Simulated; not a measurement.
**Angle-resolved view of bilayer T-CdCl2**

Wanted: the bands by layer, the work function or ionisation potential, and valence spectra of bilayer T-CdCl2. Spin–orbit coupling is left out of the bands unless a step names it.

Program: an electronic-structure code. Level of theory: DFT, PBEsol, plane-wave PAW, default files, scalar-relativistic. Results are calculated unless marked as measured.

## Step 1: The structure

The cell holds 6 atoms: 4 Cl and 2 Cd. Its edges and angles: a = 3.850 Å, b = 3.850 Å, c = 23.730 Å, α = 90.0°, β = 90.0°, γ = 120.0°. It derives from CdCl2. How the cell was made: sheets cut from a layered crystal; 2 sheets; fields of 0 to 0.4 V/Å follow. Regions: L1, 1 atom (1 Cl); L2, 1 atom (1 Cd); L3, 1 atom (1 Cl); rest, 3 atoms (2 Cl and 1 Cd). Vacuum lies along c.

## Step 2: Relaxation

Levels and vacuum steps follow bond lengths, so the atoms are relaxed first. A dispersion term is on, which sets the spacing of the sheets.

Contents of input.yaml:

```yaml
crystal:
  lattice:
    - [3.85, 0.0, 0.0]
    - [-1.925, 3.334197805, 0.0]
    - [0.0, 0.0, 23.73]
  atoms:
    - { symbol: Cl, position: [0.0, 0.0, 0.683944374] }
    - { symbol: Cd, position: [0.333333333, 0.666666667, 0.622629583] }
    - { symbol: Cl, position: [0.666666667, 0.333333333, 0.561314791] }
    - { symbol: Cl, position: [0.333333333, 0.666666667, 0.438685209] }
    - { symbol: Cd, position: [0.666666667, 0.333333333, 0.377370417] }
    - { symbol: Cl, position: [0.0, 0.0, 0.316055626] }
kpoints:
  mp_grid: { grid: [6, 6, 1] }
scf:
  occupations: { method: fermi_dirac, width: 0.02 }
  n_extra_bands: 8
hamiltonian:
  xc: pbesol
  pseudopotentials: { kind: paw }
  dispersion: d3bj
output:
  forces: true
  write_potential: true
  volumetric_format: []
relax:
  f_tol: 0.03
  max_steps: 45
```

Launch:

```console
> dft run input.yaml --threads 4 --pin off --max-ram 11264MiB --backend cpu --events-out ev --progress --plain --runs-dir out
```

Numbers of over 12 decimals in the logs are rounded to 6 here.

Output:

```text
scf.n_extra_bands = 8 over 34 filled bands (N_el = 68.0): the run solves 42 bands
Engine: dft, aarch64-unknown-linux-gnu
Pseudopotentials: kind: paw
Pseudopotential: Cl, paw, valence charge 7, recommended cutoff 420 eV (normal), Cl.paw
Pseudopotential: Cd, paw, valence charge 20, recommended cutoff 420 eV (normal), Cd.paw
Functional definition: PBEsol
  exchange = pbesol_x
  correlation = pbesol_c
Crystal: 6 atoms, lattice volume = 304.614 Å³
Basis set: ecut = 420 eV, 5971 PW (Γ), exchange–correlation on 54×54×320 points (8 copies of the dense FFT grid, shifted against one another)
Bands: 42, of which v1, the nominal top of the filled ones, is band 34 counted from 1 (33 counted from 0)
Symmetry: 12 space group operations
Space group: P-3m1 (ITA 164), of the structure as read, at distance tolerance 6.7e-5 Å
k-points: 7 of 36
Non-local potential: Cl, projectors of the file, l = 0: 2, l = 1: 2, l = 2: 2
Non-local potential: Cd, projectors of the file, l = 0: 3, l = 1: 2, l = 2: 2, l = 3: 1
PAW form: soft (Blöchl's): semilocal exchange-correlation on the pseudo side does not see the compensation charge
PAW frozen core: Cl, regenerated for the run's functional, and the local potential with it (the file was generated under x = pbe(κ = 0.804, μ = 0.219515), c = pbe(β = 0.066725))
PAW frozen core: Cd, regenerated for the run's functional, and the local potential with it (the file was generated under x = pbe(κ = 0.804, μ = 0.219515), c = pbe(β = 0.066725))
PAW one-centre angular grid: Cl, 110 points (default); XC on 64 Gauss nodes
PAW one-centre angular grid: Cd, 590 points (default); XC on 64 Gauss nodes
Initial density: superposition of atomic densities (neutral atoms: chi_scale 0, normalization atom), corrected by the library's trained network
Initial wavefunctions: pseudopotential atomic-orbital guess
Functional: x = pbesol(κ = 0.804, μ = 0.123457), c = pbesol(β = 0.046)
SCF iter   1: F=—  HF=-20618.823554 eV  |F-HF|=—  |Δ(HF+E_count)|=         —  Δρ=3.62e-3  dr2=5.49e-2  ethr=1.77e-3  ⟨swp⟩=13.0  Hψ=1604  notcnv=0  defer=1
preconditioner: auto → Resta (q_TF=auto, 2.125 Å⁻¹)  ε∞=2.5  [insulator: Δε(μ)=3.560 eV  Ē_g=12.378 eV  σ=0.020 eV  W_gap=1.00  n_scr=58 (ndim 8)  ℏωp=15.3 eV  f_vac=0.527  D(μ)=0.00/eV (n_scr^D=0)  ε∞_Penn≈2.5  vacuum switching on, ρ_ref=1.1e-2 e/Å³]
SCF iter   2: F=—  HF=-20618.807270 eV  |F-HF|=—  |Δ(HF+E_count)|=   1.63e-2  Δρ=1.13e-3  dr2=4.30e-3  ethr=8.07e-5  ⟨swp⟩=2.7  Hψ=547  notcnv=0  defer=24
SCF iter   3: F=—  HF=-20618.806557 eV  |F-HF|=—  |Δ(HF+E_count)|=   7.12e-4  Δρ=3.43e-4  dr2=2.65e-4  ethr=6.32e-6  ⟨swp⟩=2.1  Hψ=385  notcnv=0  defer=24
SCF iter   4: F=—  HF=-20618.806620 eV  |F-HF|=—  |Δ(HF+E_count)|=   6.23e-5  Δρ=8.58e-5  dr2=6.00e-5  ethr=3.89e-7  ⟨swp⟩=2.0  Hψ=355  notcnv=0  defer=24
iter 5 did not close the SCF: its close was put off for the readings that it lacked (scf_convergence_deferred on its scf_iter line)
SCF iter   5: F=-20618.806616 eV  HF=-20618.806614 eV  |F-HF|=1.41e-6  |Δ(HF+E_count)|=   5.17e-6  Δρ=2.51e-5  dr2=2.94e-6  ethr=8.82e-8  ⟨swp⟩=2.0  Hψ=344  notcnv=0  defer=24
SCF iter   6: F=-20618.806617 eV  HF=-20618.806617 eV  |F-HF|=2.13e-7  |Δ(HF+E_count)|=   2.13e-6  Δρ=8.22e-6  dr2=1.96e-7  ethr=4.32e-9  ⟨swp⟩=9.3  Hψ=2252  notcnv=0
SCF 1 converged in 6 iterations: F = -20618.806617 eV  dr2 = 1.96e-7
  greatest PAW one-centre occupation: 1.000 electrons in one spin orbital (limit 2), on the Cd atom at site 4 (counted from 0), in its partial waves of l = 0
relax step   1: F+E_penalty+E_count = -20618.80661684 eV  Δ(F+E_penalty+E_count) = +0.000e0 eV  max|allowed force component| = 2.996e-1 eV/Å  Δτ_max = 0.0000 Å  (6 SCF iters, dr2 threshold 2.25e-5 eV, accepted)
Initial density: handed on by an earlier stage of this run
Initial wavefunctions: those handed on with the density
iter 1 solved again at ethr=7.19e-5 eV; its pass at ethr=3.10e-3 eV (dr2=4.89e-2 eV) is discarded
SCF iter   1: F=—  HF=-20618.834767 eV  |F-HF|=—  |Δ(HF+E_count)|=         —  Δρ=4.21e-3  dr2=5.09e-2  ethr=7.19e-5  ⟨swp⟩=2.1  Hψ=1282  notcnv=0  defer=24
preconditioner: auto → Resta (q_TF=auto, 2.125 Å⁻¹)  ε∞=2.5  [insulator: Δε(μ)=3.782 eV  Ē_g=12.663 eV  σ=0.020 eV  W_gap=1.00  n_scr=58 (ndim 8)  ℏωp=15.3 eV  f_vac=0.541  D(μ)=0.00/eV (n_scr^D=0)  ε∞_Penn≈2.5  vacuum switching on, ρ_ref=1.2e-2 e/Å³]
SCF iter   2: F=—  HF=-20618.825405 eV  |F-HF|=—  |Δ(HF+E_count)|=   9.36e-3  Δρ=2.28e-3  dr2=1.14e-2  ethr=7.19e-5  ⟨swp⟩=2.0  Hψ=367  notcnv=0  defer=24
SCF iter   3: F=—  HF=-20618.824187 eV  |F-HF|=—  |Δ(HF+E_count)|=   1.22e-3  Δρ=4.02e-4  dr2=4.36e-4  ethr=1.67e-5  ⟨swp⟩=2.4  Hψ=428  notcnv=0  defer=24
SCF iter   4: F=—  HF=-20618.824323 eV  |F-HF|=—  |Δ(HF+E_count)|=   1.37e-4  Δρ=1.11e-4  dr2=2.90e-5  ethr=6.41e-7  ⟨swp⟩=2.0  Hψ=428  notcnv=0  defer=24
SCF iter   5: F=-20618.824330 eV  HF=-20618.824331 eV  |F-HF|=1.12e-6  |Δ(HF+E_count)|=   7.57e-6  Δρ=3.88e-5  dr2=3.97e-6  ethr=8.25e-9  ⟨swp⟩=11.4  Hψ=2666  notcnv=0
SCF 2 converged in 5 iterations: F = -20618.824330 eV  dr2 = 3.97e-6
relax step   2: F+E_penalty+E_count = -20618.82432987 eV  Δ(F+E_penalty+E_count) = -1.771e-2 eV  max|allowed force component| = 2.682e-1 eV/Å  Δτ_max = 0.1931 Å  (5 SCF iters, dr2 threshold 5.61e-6 eV, accepted)
SCF iter   1: F=—  HF=-20618.841224 eV  |F-HF|=—  |Δ(HF+E_count)|=         —  Δρ=3.05e-3  dr2=1.94e-2  ethr=3.75e-4  ⟨swp⟩=5.7  Hψ=867  notcnv=0  defer=24
preconditioner: auto → Resta (q_TF=auto, 2.125 Å⁻¹)  ε∞=2.5  [insulator: Δε(μ)=3.647 eV  Ē_g=12.554 eV  σ=0.020 eV  W_gap=1.00  n_scr=58 (ndim 8)  ℏωp=15.3 eV  f_vac=0.543  D(μ)=0.00/eV (n_scr^D=0)  ε∞_Penn≈2.5  vacuum switching on, ρ_ref=1.1e-2 e/Å³]
SCF iter   2: F=—  HF=-20618.839117 eV  |F-HF|=—  |Δ(HF+E_count)|=   2.11e-3  Δρ=1.66e-3  dr2=5.28e-3  ethr=2.85e-5  ⟨swp⟩=2.1  Hψ=472  notcnv=0  defer=24
SCF iter   3: F=—  HF=-20618.839086 eV  |F-HF|=—  |Δ(HF+E_count)|=   3.05e-5  Δρ=2.77e-4  dr2=4.13e-4  ethr=7.76e-6  ⟨swp⟩=3.0  Hψ=484  notcnv=0  defer=24
SCF iter   4: F=—  HF=-20618.839123 eV  |F-HF|=—  |Δ(HF+E_count)|=   3.67e-5  Δρ=7.09e-5  dr2=9.80e-6  ethr=6.07e-7  ⟨swp⟩=2.0  Hψ=351  notcnv=0  defer=24
SCF iter   5: F=-20618.839128 eV  HF=-20618.839128 eV  |F-HF|=3.22e-7  |Δ(HF+E_count)|=   5.02e-6  Δρ=2.49e-5  dr2=2.34e-6  ethr=6.61e-9  ⟨swp⟩=11.0  Hψ=2273  notcnv=0
SCF 3 converged in 5 iterations: F = -20618.839128 eV  dr2 = 2.34e-6
  Residual-converged pass: ⟨swp⟩=1.0  Hψ=322  notcnv=0  max |occ|·‖R‖ = 6.8e-9 eV (tolerance 1.0e-8 eV)  dr2=2.34e-6  dr2_onsite=5.18e-8  max |Δocc| = 0.0e0
relax step   3: F+E_penalty+E_count = -20618.83912768 eV  Δ(F+E_penalty+E_count) = -1.480e-2 eV  max|allowed force component| = 6.959e-2 eV/Å  Δτ_max = 0.1218 Å  (5 SCF iters, dr2 threshold 4.49e-6 eV, accepted)
SCF iter   1: F=—  HF=-20618.843763 eV  |F-HF|=—  |Δ(HF+E_count)|=         —  Δρ=1.53e-3  dr2=4.34e-3  ethr=6.92e-5  ⟨swp⟩=5.1  Hψ=836  notcnv=0  defer=24
preconditioner: auto → Resta (q_TF=auto, 2.125 Å⁻¹)  ε∞=2.5  [insulator: Δε(μ)=3.697 eV  Ē_g=12.559 eV  σ=0.020 eV  W_gap=1.00  n_scr=58 (ndim 8)  ℏωp=15.3 eV  f_vac=0.540  D(μ)=0.00/eV (n_scr^D=0)  ε∞_Penn≈2.5  vacuum switching on, ρ_ref=1.1e-2 e/Å³]
SCF iter   2: F=—  HF=-20618.843396 eV  |F-HF|=—  |Δ(HF+E_count)|=   3.66e-4  Δρ=8.26e-4  dr2=1.23e-3  ethr=6.39e-6  ⟨swp⟩=1.9  Hψ=366  notcnv=0  defer=24
SCF iter   3: F=—  HF=-20618.843415 eV  |F-HF|=—  |Δ(HF+E_count)|=   1.82e-5  Δρ=1.67e-4  dr2=2.21e-4  ethr=1.81e-6  ⟨swp⟩=2.3  Hψ=437  notcnv=0  defer=24
SCF iter   4: F=—  HF=-20618.843382 eV  |F-HF|=—  |Δ(HF+E_count)|=   3.24e-5  Δρ=3.78e-5  dr2=1.73e-6  ethr=3.25e-7  ⟨swp⟩=2.1  Hψ=345  notcnv=0  defer=24
SCF iter   5: F=—  HF=-20618.843439 eV  |F-HF|=—  |Δ(HF+E_count)|=   5.69e-5  Δρ=9.71e-6  dr2=2.41e-7  ethr=2.55e-9  ⟨swp⟩=2.1  Hψ=456  notcnv=0  defer=24
SCF iter   6: F=-20618.843439 eV  HF=-20618.843439 eV  |F-HF|=1.20e-8  |Δ(HF+E_count)|=   1.17e-7  Δρ=2.12e-6  dr2=1.08e-8  ethr=1.47e-10  ⟨swp⟩=9.1  Hψ=1887  notcnv=0
SCF 4 converged in 6 iterations: F = -20618.843439 eV  dr2 = 1.08e-8
relax step   4: F+E_penalty+E_count = -20618.84343933 eV  Δ(F+E_penalty+E_count) = -4.312e-3 eV  max|allowed force component| = 1.419e-2 eV/Å  Δτ_max = 0.0463 Å  (6 SCF iters, accepted)
NSCF: frozen V_eff on 7 k-points
the band table was solved once a step of the walk had ended and its energy, with any forces and stress, was formed, with the checks that follow a solve (1762 applications of the Hamiltonian). They found nothing against the state; the energy, forces and stress were not computed again (output.eigenvalues in the input reference)
WARN: The output density's exchange-correlation potential varies sharply where the density is thin. Do not read a vacuum level from v_tot or v_xc, or from such a field of the output density. On a cell that repeats whose density bears no net charge and no dipole along the vacuum's axis use v_es (v_loc + v_h of the components); under efield.dipole_correction with no amplitude use v_es + v_field, which holds any externa [...]
SCF converged after 6 iterations
Free energy (F): -20618.843439 eV
Harris-Foulkes:  -20618.843439 eV  (|F-HF|=1.20e-8)
Internal energy: -20618.843439 eV  (E = F + TS)
E sigma→0 (E₀):  -20618.843439 eV
Fermi energy:    -0.297639 eV
--- Per-component energies (eV) ---
  E_band       = -1543.319727
  E_kinetic    = 1651.765181
  E_local      = -51399.234155  (includes V_loc(G=0)·N_el)
  E_nonlocal   = 193.159163
  E_hartree    = 25004.533915
  E_xc         = -772.205880
  E_vxc        = -924.101139  (∫ρ·V_xc dr)
  E_paw        = -10598.375129  (= ΣΔE_a)
  E_vpaw       = -1073.973643  (= ΣTr[D̂ρ^β])
  E_aug_tail   = 0.000400  (compensation charges beyond the density's cutoff)
  E_ewald      = 15301.518414
  E_disp       = -1.002996  (pairwise vdW)
  E_core_change = 0.997648  (= ΣΔE_core)
  E_smearing   = -0.000000  (= −TS)
  E_closure    = 0.000000  (closes the sum)
  Σ components = -20618.843439   (vs F -20618.843439, Δ=0.00e0)
--- Forces (eV/Å), atoms counted from 1 ---
  atom   1  Cl    -0.00000000     0.00000000     0.00798072
  atom   2  Cd    -0.00000000    -0.00000000     0.01418872
  atom   3  Cl     0.00000000    -0.00000000    -0.00021340
  atom   4  Cl    -0.00000000     0.00000000     0.00021340
  atom   5  Cd     0.00000000     0.00000000    -0.01418872
  atom   6  Cl    -0.00000000    -0.00000000    -0.00798072
  max |Σ_I F_I| component: 7.40e-17 eV/Å
--- Band table (eV; the first three rows and the last of 7) ---
  k-point 0: bands = [... 30 lower, -2.2979, -2.2979, -2.2188, -2.2188, 1.5240, 2.1687, 3.8166, 3.9228, ... 4 higher]
  k-point 1: bands = [... 30 lower, -2.7096, -2.3353, -2.3272, -2.2216, 2.2668, 2.6097, 4.5501, 4.7338, ... 4 higher]
  k-point 2: bands = [... 30 lower, -2.7022, -2.3747, -2.2345, -2.2095, 2.6962, 2.8847, 4.6112, 5.1142, ... 4 higher]
  k-point 6: bands = [... 30 lower, -2.6081, -2.4926, -2.4926, -2.3767, 3.2457, 3.2457, 6.1212, 6.3443, ... 4 higher]
--- Relaxed structure (4 steps of the walk, 4 accepted, 0 SCFs on fresh bases) ---
  F+E_penalty+E_count = -20618.84343933 eV   max|allowed force component| = 1.419e-2 eV/Å
  atoms:
    - { symbol: Cl, position: [0, 0, 0.675624] }
    - { symbol: Cd, position: [0.333333, 0.666667, 0.616366] }
    - { symbol: Cl, position: [0.666667, 0.333333, 0.557822] }
    - { symbol: Cl, position: [0.333333, 0.666667, 0.442178] }
    - { symbol: Cd, position: [0.666667, 0.333333, 0.383634] }
    - { symbol: Cl, position: [0, 0, 0.324376] }
```

It took 5.2 s on 4 threads of Arm Neoverse V1, shared host; peak memory 0.67 GiB; 19 s of CPU time.

Relaxation path:

```tsv
step	energy less that of the first step (eV)	largest force component (eV/Å)
1	0.0000	0.2996
2	-0.0177	0.2682
3	-0.0325	0.0696
4	-0.0368	0.0142
```

The run keeps the 12 symmetry operations that it works with, so distortions that break them were not tested.

The atoms that moved most (Å):

```tsv
atom	dx	dy	dz	length
Cl1	0.000	0.000	-0.197	0.197
Cl6	0.000	0.000	0.197	0.197
Cd5	0.000	0.000	0.149	0.149
Cd2	0.000	0.000	-0.149	0.149
Cl3	0.000	0.000	-0.083	0.083
Cl4	0.000	0.000	0.083	0.083
```

Final coordinates:

```cif
data_structure
_symmetry_space_group_name_H-M 'P 1'
_symmetry_Int_Tables_number 1
_cell_length_a 3.8500
_cell_length_b 3.8500
_cell_length_c 23.7300
_cell_angle_alpha 90.000
_cell_angle_beta 90.000
_cell_angle_gamma 120.000
_cell_volume 304.61
loop_
_atom_site_label
_atom_site_type_symbol
_atom_site_fract_x
_atom_site_fract_y
_atom_site_fract_z
_atom_site_occupancy
Cl1 Cl 0.00000 0.00000 0.67562 1
Cd2 Cd 0.33333 0.66667 0.61637 1
Cl3 Cl 0.66667 0.33333 0.55782 1
Cl4 Cl 0.33333 0.66667 0.44218 1
Cd5 Cd 0.66667 0.33333 0.38363 1
Cl6 Cl 0.00000 0.00000 0.32438 1
```

Numbers from this step:

* free energy: -20618.8434 eV
* Fermi energy: -0.2976 eV
* symmetry operations: 12
* gap on the k-mesh: 3.693 eV
* ionisation potential, upper face: 7.895 eV
* upper vacuum level less the lowest empty level (Kohn–Sham affinity): 4.202 eV
* ionisation potential, lower face: 7.895 eV

The relaxation ends 6.1 meV an atom lower, with a largest force component of 0.014 eV/Å.

(Continued in part 2 of 4.)

[Logs are printed without paths, hosts, clocks, repeated set-up lines and the standing remarks that a program may print on its own settings, such as how far it seeks lower states.]

[Hosts, paths, dates, database ids (printed as entryN), source tags and the programs' standing remarks are cut or masked in the printed files.]

[Maps of the electrostatic potential energy from the program leave out the sawtooth potential of an applied field or a dipole correction, so their vacuum need not be flat; work functions include it.]
